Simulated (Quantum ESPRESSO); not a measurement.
# NaCl (Fm-3m): zone-centre phonons, part 2 of 2

Aim: the zone-centre modes of NaCl (Fm-3m).

Quantum ESPRESSO 7.5; DFT LDA, scalar-relativistic, plane waves, PseudoDojo norm-conserving pseudopotentials.

So far. Step 2 (A probe with smearing): A gap of 4.7 eV opens on this mesh, so the crystal is taken as an insulator; the start stands at -2.2 GPa. Step 4 (Self-consistent run for the response): The cell stands at -0.001 GPa, close enough for phonons. The relaxed cell has a = 5.466 Å (conventional setting).

The database entry behind the starting cell differs from later determinations by our own check (an axis about 0.4 % short against later determinations), so it need not match the best structure at ambient conditions.

## (5) Zone-centre response

At q = 0 one unit cell holds all displacements; symmetry groups them into irreducible representations that are solved one by one. The response to a field gives ε∞ and the Born charges, which polar modes need.

File ph.in:

```
phonons
&inputph
   prefix = 'x'
   outdir = './tmp'
   fildyn = 'g.dyn'
   tr2_ph = 1.0d-18
   epsil = .true.
/
0.000000000000 0.000000000000 0.000000000000
```

The run is started by

```sh
OMP_NUM_THREADS=1 mpirun -n 4 ph.x -nk 4 -in ph.in > ph.out
```

The log of the run:

```text
[banners, grids, parts of the stress and lines that vanish by symmetry left out]
[banner, memory and clock lines left out]
Program PHONON v.7.5

     ./tmp/x.save/

     IMPORTANT: XC functional enforced from input :
     Exchange-correlation= PW
                           (   1   4   0   0   0   0   0)
     Any further DFT definition will be discarded
     Please, verify this is what you really want

     G-vector sticks info

     Reading collected, re-writing distributed wavefunctions in ./tmp/

     Number and degeneracy of irreps per q-point
       N         xq(1)         xq(2)         xq(3)   N irreps
       1   0.000000000   0.000000000   0.000000000       2
        3   3

     Calculation of q =    0.0000000   0.0000000   0.0000000

     phonons

     bravais-lattice index     =            0
     lattice parameter (alat)  =       7.3041  a.u.
     unit-cell volume          =     275.5356 (a.u.)^3
     number of atoms/cell      =            2
     number of atomic types    =            2
     kinetic-energy cut-off    =      88.0000  Ry
     charge density cut-off    =     352.0000  Ry
     convergence threshold     =      1.0E-18
     beta                      =       0.7000
     number of iterations used =            4
     Exchange-correlation= PW
                           (   1   4   0   0   0   0   0)

     celldm(1)=    7.30406  celldm(2)=    0.00000  celldm(3)=    0.00000
     celldm(4)=    0.00000  celldm(5)=    0.00000  celldm(6)=    0.00000

     crystal axes: (cart. coord. in units of alat)
               a(1) = (  0.0000  0.7071  0.7071 )
               a(2) = (  0.7071  0.0000  0.7071 )
               a(3) = (  0.7071  0.7071  0.0000 )

     reciprocal axes: (cart. coord. in units 2 pi/alat)
               b(1) = ( -0.7071  0.7071  0.7071 )
               b(2) = (  0.7071 -0.7071  0.7071 )
               b(3) = (  0.7071  0.7071 -0.7071 )

     Atoms inside the unit cell:

     Cartesian axes

     site n.  atom      mass           positions (alat units)
        1  Na     22.9898   tau(    1) = (    0.00000    0.00000    0.00000  )
        2  Cl     35.4500   tau(    2) = (    0.70711    0.70711    0.70711  )

     Computing dynamical matrix for
                    q = (   0.0000000   0.0000000   0.0000000 )

     49 Sym.Ops. (with q -> -q+G )

     G cutoff =  475.6762  (  30731 G-vectors)     FFT grid: ( 45, 45, 45)
     number of k points=    16
                       cart. coord. in units 2pi/alat
        k(    1) = (   0.0000000   0.0000000   0.0000000), wk =   0.0092593
        k(    2) = (   0.1178511   0.1178511  -0.1178511), wk =   0.0740741
        k(    3) = (   0.2357023   0.2357023  -0.2357023), wk =   0.0740741
        [... further k-points left out ...]

     PseudoPot. # 1 for Na read from file:
     ./pseudo/Na.upf
     Pseudo is Norm-conserving, Zval =  9.0
     Using radial grid of 1968 points,  4 beta functions with:
                l(1) =   0
                l(2) =   0
                l(3) =   1
                l(4) =   1

     PseudoPot. # 2 for Cl read from file:
     ./pseudo/Cl.upf
     Pseudo is Norm-conserving + core correction, Zval =  7.0
     Using radial grid of 1016 points,  6 beta functions with:
                l(1) =   0
                l(2) =   0
                l(3) =   1
                l(4) =   1
                l(5) =   2
                l(6) =   2

     Mode symmetry, O_h (m-3m)  point group:

     Electric field:
     Dielectric constant
     Born effective charges as d Force / d E

     Atomic displacements:
     There are    2 irreducible representations

     Representation     1      3 modes -  To be done

     Representation     2      3 modes -  To be done

     Alpha used in Ewald sum =   2.8000

     Electric Fields Calculation

      iter #   1   av.it.:   6.2
      thresh= 1.000E-02 alpha_mix =  0.700 |ddv_scf|^2 =  9.796E-08

      iter #   2   av.it.:  11.8
      thresh= 3.130E-05 alpha_mix =  0.700 |ddv_scf|^2 =  1.451E-08

      iter #   3   av.it.:  11.6
      thresh= 1.204E-05 alpha_mix =  0.700 |ddv_scf|^2 =  6.556E-11

      iter #   4   av.it.:  12.0
      thresh= 8.097E-07 alpha_mix =  0.700 |ddv_scf|^2 =  6.908E-13

      iter #   5   av.it.:  12.0
      thresh= 8.311E-08 alpha_mix =  0.700 |ddv_scf|^2 =  3.590E-15

      iter #   6   av.it.:  12.1
      thresh= 5.991E-09 alpha_mix =  0.700 |ddv_scf|^2 =  1.431E-17

      iter #   7   av.it.:  13.0
      thresh= 3.782E-10 alpha_mix =  0.700 |ddv_scf|^2 =  4.421E-20

     End of electric fields calculation

          Dielectric constant in cartesian axis

          (       2.681599777      -0.000000000       0.000000000 )
          (      -0.000000000       2.681599777      -0.000000000 )
          (       0.000000000      -0.000000000       2.681599777 )

          Effective charges (d Force / dE) in cartesian axis without acoustic sum rule applied (asr)

           atom    1  Na    Mean Z*:        1.07349
      Ex  (        1.07349        0.00000        0.00000 )
      Ey  (        0.00000        1.07349        0.00000 )
      Ez  (        0.00000        0.00000        1.07349 )
           atom    2  Cl    Mean Z*:       -1.07569
      Ex  (       -1.07569       -0.00000       -0.00000 )
      Ey  (       -0.00000       -1.07569        0.00000 )
      Ez  (       -0.00000        0.00000       -1.07569 )

          Effective charges Sum: Mean:       -0.00220
             -0.00220        0.00000        0.00000
              0.00000       -0.00220        0.00000
              0.00000        0.00000       -0.00220

          Effective charges (d Force / dE) in cartesian axis with asr applied:
           atom    1  Na    Mean Z*:        1.07459
      E*x (        1.07459        0.00000        0.00000 )
      E*y (        0.00000        1.07459        0.00000 )
      E*z (        0.00000        0.00000        1.07459 )
           atom    2  Cl    Mean Z*:       -1.07459
      E*x (       -1.07459       -0.00000       -0.00000 )
      E*y (       -0.00000       -1.07459       -0.00000 )
      E*z (       -0.00000       -0.00000       -1.07459 )

     Representation #   1 modes #   1   2   3

     Self-consistent Calculation

      iter #   1   av.it.:   6.0
      thresh= 1.000E-02 alpha_mix =  0.700 |ddv_scf|^2 =  2.267E-07

      iter #   2   av.it.:  12.2
      thresh= 4.762E-05 alpha_mix =  0.700 |ddv_scf|^2 =  2.747E-08

      iter #   3   av.it.:  11.8
      thresh= 1.657E-05 alpha_mix =  0.700 |ddv_scf|^2 =  2.990E-10

      iter #   4   av.it.:  11.8
      thresh= 1.729E-06 alpha_mix =  0.700 |ddv_scf|^2 =  9.847E-13

      iter #   5   av.it.:  12.4
      thresh= 9.923E-08 alpha_mix =  0.700 |ddv_scf|^2 =  1.324E-14

      iter #   6   av.it.:  12.3
      thresh= 1.151E-08 alpha_mix =  0.700 |ddv_scf|^2 =  2.654E-17

      iter #   7   av.it.:  12.8
      thresh= 5.152E-10 alpha_mix =  0.700 |ddv_scf|^2 =  3.652E-19

     End of self-consistent calculation

     Convergence has been achieved

     Representation #   2 modes #   4   5   6

     Self-consistent Calculation

      iter #   1   av.it.:   7.8
      thresh= 1.000E-02 alpha_mix =  0.700 |ddv_scf|^2 =  1.070E-06

      iter #   2   av.it.:  12.7
      thresh= 1.034E-04 alpha_mix =  0.700 |ddv_scf|^2 =  1.128E-08

      iter #   3   av.it.:  12.9
      thresh= 1.062E-05 alpha_mix =  0.700 |ddv_scf|^2 =  1.646E-09

      iter #   4   av.it.:  12.4
      thresh= 4.058E-06 alpha_mix =  0.700 |ddv_scf|^2 =  4.372E-12

      iter #   5   av.it.:  13.0
      thresh= 2.091E-07 alpha_mix =  0.700 |ddv_scf|^2 =  1.801E-14

      iter #   6   av.it.:  12.3
      thresh= 1.342E-08 alpha_mix =  0.700 |ddv_scf|^2 =  1.517E-16

      iter #   7   av.it.:  12.8
      thresh= 1.231E-09 alpha_mix =  0.700 |ddv_scf|^2 =  1.905E-18

      iter #   8   av.it.:  13.1
      thresh= 1.380E-10 alpha_mix =  0.700 |ddv_scf|^2 =  4.796E-21

     End of self-consistent calculation

     Convergence has been achieved

     Number of q in the star =    1
     List of q in the star:
          1   0.000000000   0.000000000   0.000000000

          Dielectric constant in cartesian axis

          (       2.681599777      -0.000000000       0.000000000 )
          (      -0.000000000       2.681599777      -0.000000000 )
          (       0.000000000      -0.000000000       2.681599777 )

          Effective charges (d Force / dE) in cartesian axis without acoustic sum rule applied (asr)

           atom    1  Na    Mean Z*:        1.07349
      Ex  (        1.07349        0.00000        0.00000 )
      Ey  (        0.00000        1.07349        0.00000 )
      Ez  (        0.00000        0.00000        1.07349 )
           atom    2  Cl    Mean Z*:       -1.07569
      Ex  (       -1.07569       -0.00000       -0.00000 )
      Ey  (       -0.00000       -1.07569        0.00000 )
      Ez  (       -0.00000        0.00000       -1.07569 )

          Effective charges Sum: Mean:       -0.00220
             -0.00220        0.00000        0.00000
              0.00000       -0.00220        0.00000
              0.00000        0.00000       -0.00220

          Effective charges (d Force / dE) in cartesian axis with asr applied:
           atom    1  Na    Mean Z*:        1.07459
      E*x (        1.07459        0.00000        0.00000 )
      E*y (        0.00000        1.07459        0.00000 )
      E*z (        0.00000        0.00000        1.07459 )
           atom    2  Cl    Mean Z*:       -1.07459
      E*x (       -1.07459       -0.00000       -0.00000 )
      E*y (       -0.00000       -1.07459       -0.00000 )
      E*z (       -0.00000       -0.00000       -1.07459 )

     Diagonalizing the dynamical matrix

     q = (    0.000000000   0.000000000   0.000000000 )

 **************************************************************************
     freq (    1) =       0.115999 [THz] =       3.869323 [cm-1]
     freq (    2) =       0.115999 [THz] =       3.869323 [cm-1]
     freq (    3) =       0.115999 [THz] =       3.869323 [cm-1]
     freq (    4) =       5.650558 [THz] =     188.482335 [cm-1]
     freq (    5) =       5.650558 [THz] =     188.482335 [cm-1]
     freq (    6) =       5.650558 [THz] =     188.482335 [cm-1]
 **************************************************************************

     Mode symmetry, O_h (m-3m)  point group:

     freq (   1-   3) =          3.9  [cm-1]   --> T_1u G_15  G_4- I
     freq (   4-   6) =        188.5  [cm-1]   --> T_1u G_15  G_4- I
```

Wall time 2.1 min (4 MPI ranks of AMD EPYC (Zen 3), shared host).

This step gave:

| Quantity | Value |
| --- | --- |
| miss of the charge sum rule | 0.002200 e |
| largest acoustic frequency at the zone centre before the sum rule | 3.87 cm⁻¹ |
| highest optical zone-centre mode (no LO-TO term) | 188.5 cm⁻¹ |
| lowest optical zone-centre mode | 188.5 cm⁻¹ |
| mean high-frequency dielectric constant | 2.682 |
| largest Born charge in size (third of the trace) | 1.076 e |

Born charge (rows field, columns displacement), before the sum rule (e), principal values of the symmetric part by kind of site:

| atom | atoms with these values | low | middle | high | mean |
| --- | --- | --- | --- | --- | --- |
| Na1 | 1 | 1.07 | 1.07 | 1.07 | 1.07 |
| Cl2 | 1 | -1.08 | -1.08 | -1.08 | -1.08 |

In full for Na1:

```
1.07 0.00 0.00
0.00 1.07 0.00
0.00 0.00 1.07
```

High-frequency dielectric tensor:

```
2.68 0.00 0.00
0.00 2.68 0.00
0.00 0.00 2.68
```

The acoustic modes at Γ come out as far as 3.9 cm⁻¹ from zero, where they should vanish, a small numerical error; the Born charges miss their sum rule by 0.0022 e, which is good.

## (6) Modes with the sum rule

A rigid shift of the crystal must cost nothing, but grids and finite bases break this; the acoustic sum rule is imposed before the matrix is diagonalised again. With Born charges the intensities follow, and the static dielectric tensor.

File dynmat.in:

```
&input
   fildyn = 'g.dyn'
   asr = 'simple'
   fileig = 'dynmat.eig'
   lperm = .true.
/
```

The run is started by

```sh
dynmat.x -in dynmat.in > dynmat.out
```

The log of the run:

```text
[banner, memory and clock lines left out]
Program DYNMAT v.7.5

     Reading Dynamical Matrix from file g.dyn
     ...Force constants read
     ...epsilon and Z* read
     A direction for q was not specified:TO-LO splitting will be absent

     Polarizability (A^3 units)
     multiply by 0.640807 for Clausius-Mossotti correction
         5.463788   -0.000000    0.000000
        -0.000000    5.463788   -0.000000
         0.000000   -0.000000    5.463788

     IR activities are in (D/A)^2/amu units

# mode   [cm-1]    [THz]      IR
    1     -0.00   -0.0000    0.0000
    2     -0.00   -0.0000    0.0000
    3     -0.00   -0.0000    0.0000
    4    188.42    5.6487    1.9103
    5    188.42    5.6487    1.9103
    6    188.42    5.6487    1.9103

Electronic dielectric permittivity tensor (relative, adimensional)
         2.681600   -0.000000    0.000000
        -0.000000    2.681600   -0.000000
         0.000000   -0.000000    2.681600

 ... with zone-center polar mode contributions
         5.492376    0.000000    0.000000
         0.000000    5.492376    0.000000
         0.000000    0.000000    5.492376
```

It took 0.76 s on 1 thread.

This step gave:

```
highest optical zone-centre mode (no LO-TO term) : 188.4 cm⁻¹
lowest optical zone-centre mode                  : 188.4 cm⁻¹
mean static dielectric constant                  : 5.492
```

Unit eigenvectors of the mass-weighted matrix after the sum rule; no LO-TO term. Modes at Γ, with each element's share of the kinetic energy:

| mode | frequency (cm⁻¹) | symmetry | Na % | Cl % |
| --- | --- | --- | --- | --- |
| 1 | 0.0 | acoustic | 39 | 61 |
| 2 | 0.0 | acoustic | 39 | 61 |
| 3 | 0.0 | acoustic | 39 | 61 |
| 4 | 188.4 | T1u | 61 | 39 |
| 5 | 188.4 | T1u | 61 | 39 |
| 6 | 188.4 | T1u | 61 | 39 |

Displacements in mode 5 (188.4 cm⁻¹), the largest set to 1:
```
Na1  0.00  0.00  1.00
Cl2  0.00  0.00 -0.65
```

Degenerate modes summed, no LO-TO term. Lines of the infrared spectrum (strongest = 100):

| position (cm⁻¹) | lines merged | label | IR intensity, relative |
| --- | --- | --- | --- |
| 188 | 3 | T1u | 100 |

Static dielectric tensor (ions relaxed, fixed cell):

```
5.49 0.00 0.00
0.00 5.49 0.00
0.00 0.00 5.49
```

The rule moves no optical mode by more than 0.1 cm⁻¹.

## (7) Modes along a direction of q (1 0 0)

A longitudinal polar mode sets up a macroscopic field that stiffens it; the term hangs on the direction from which q goes to zero.

File dynmat.in:

```
&input
   fildyn = 'g.dyn'
   asr = 'simple'
   fileig = 'dynmat.eig'
   q(1) = 1.0
   q(2) = 0.0
   q(3) = 0.0
/
```

The run is started by

```sh
dynmat.x -in dynmat.in > dynmat.out
```

The log of the run:

```text
[banner, memory and clock lines left out]
Program DYNMAT v.7.5

     Reading Dynamical Matrix from file g.dyn
     ...Force constants read
     ...epsilon and Z* read

     Polarizability (A^3 units)
     multiply by 0.640807 for Clausius-Mossotti correction
         5.463788   -0.000000    0.000000
        -0.000000    5.463788   -0.000000
         0.000000   -0.000000    5.463788

     IR activities are in (D/A)^2/amu units

# mode   [cm-1]    [THz]      IR
    1     -0.00   -0.0000    0.0000
    2     -0.00   -0.0000    0.0000
    3      0.00    0.0000    0.0000
    4    188.42    5.6487    1.9103
    5    188.42    5.6487    1.9103
    6    269.66    8.0841    1.9103
```

It took 0.69 s on 1 thread.

Read from the output:

| Property | Result |
| --- | --- |
| highest mode moved by the LO-TO term | 269.7 cm⁻¹ |

Zone-centre frequencies as printed; negative means imaginary. Modes:

| mode | frequency (cm⁻¹) |
| --- | --- |
| 1 | 0 |
| 2 | 0 |
| 3 | 0 |
| 4 | 188.4 |
| 5 | 188.4 |
| 6 | 269.7 |

The field moves one mode, from 188 to 270 cm⁻¹; the others stay.

## (8) Outcome

| Item | Value |
| --- | --- |
| space group after relaxation | Fm-3m |
| volume per atom | 20.4 Å³ |
| gap on the k-mesh | 5.07 eV |
| highest optical zone-centre mode (no LO-TO term) | 188.4 cm⁻¹ |
| highest mode moved by the LO-TO term | 269.7 cm⁻¹ |
| mean high-frequency dielectric constant | 2.68 |
| largest Born charge in size (third of the trace) | 1.08 e |
| mean static dielectric constant | 5.49 |
| imaginary optical modes at the zone centre (no q mesh in this session) | none |

**Reading.** At the LDA level the optical modes of NaCl (Fm-3m) at the zone centre (no LO-TO term) lie at 188 cm⁻¹. Along the directions run, the highest mode that the macroscopic field moves lies at 270 cm⁻¹. Lattice motion raises the mean dielectric constant from 2.682 to 5.492. The Born charge of Cl is -1.076 e against a formal charge of -1, close to the ionic value. The Lyddane-Sachs-Teller relation holds: (ωLO/ωTO)² is 2.05 and ε₀/ε∞ is 2.05. Left out of this account: PBE with PseudoDojo NC, since it is gradient-corrected and no frozen-mode check or second program bears its response out; PBEsol with PseudoDojo NC, since it is gradient-corrected and no frozen-mode check or second program bears its response out. What is said of the levels holds for those shown. These are harmonic frequencies at zero temperature: anharmonic shifts and linewidths and thermal expansion are left out.

[Host names and launcher messages were left out of these logs when they were recorded.]

[Logs are printed without paths, hosts, clocks, repeated set-up lines and the standing remarks that a program may print on its own settings, such as how far it seeks lower states.]

[Hosts, paths, dates, database ids (printed as entryN), source tags and the programs' standing remarks are cut or masked in the printed files.]
